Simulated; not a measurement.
# Direct or indirect: RbScS2 (R-3m)

```cif
data_structure
_symmetry_space_group_name_H-M 'R-3m:H'
_symmetry_Int_Tables_number 166
_cell_length_a 3.8299
_cell_length_b 3.8299
_cell_length_c 22.6560
_cell_angle_alpha 90.000
_cell_angle_beta 90.000
_cell_angle_gamma 120.000
_cell_volume 287.80
loop_
_atom_site_label
_atom_site_type_symbol
_atom_site_symmetry_multiplicity
_atom_site_Wyckoff_symbol
_atom_site_fract_x
_atom_site_fract_y
_atom_site_fract_z
_atom_site_occupancy
Rb1 Rb 3 a 0.00000 0.00000 0.00000 1
Sc1 Sc 3 b 0.66667 0.33333 0.83333 1
S1 S 6 c 0.00000 0.00000 0.77189 1
```

Method: PBE, independent particles, without spin-orbit coupling, line width 0.15 eV (Gaussian). The band structure gives a fundamental gap of 1.73 eV. The spectrum of vertical transitions near the edge:

```csv
E (eV),"Im ε, E ∥ xy","Im ε, E ∥ z"
1.26,0.00,0.00
1.38,0.00,0.00
1.50,0.00,0.00
1.62,0.00,0.00
1.74,0.00,0.00
1.86,0.00,0.00
1.98,0.00,0.00
2.10,0.00,0.00
2.22,0.01,0.00
2.34,0.19,0.03
2.46,1.23,0.29
2.58,3.79,1.18
2.70,7.19,2.58
2.82,10.16,3.69
2.94,11.13,4.21
3.06,10.46,4.34
3.18,8.82,4.18
3.30,6.55,3.90
3.42,4.80,3.63
3.54,3.88,3.50
3.66,3.57,3.59
3.78,3.54,3.71
```

Q: Is the gap direct or indirect, and about where do vertical transitions set in?

A: Indirect, by the band path, whose least direct gap is 2.48 eV. The curves fit this: they stay near zero above 1.73 eV and rise only from about 2.5 eV, though a forbidden direct transition would look alike. Lines are broadened by 0.15 eV, which spreads the edge, and phonons, which would give weak absorption from the fundamental gap up, are left out.

Measured cost of the runs behind these results (PBE, RbScS2, 4 atoms, k-mesh 7×7×7, cutoff 420 eV), all on 4 threads of Arm Neoverse V1, shared host:

| run | dense mesh | wall time |
| --- | --- | --- |
| SCF and bands | – | 5.9 s |
| SCF and optical response | 8×8×8 | 65 s |

[Logs are printed without paths, hosts, clocks, repeated set-up lines and the standing remarks that a program may print on its own settings, such as how far it seeks lower states.]
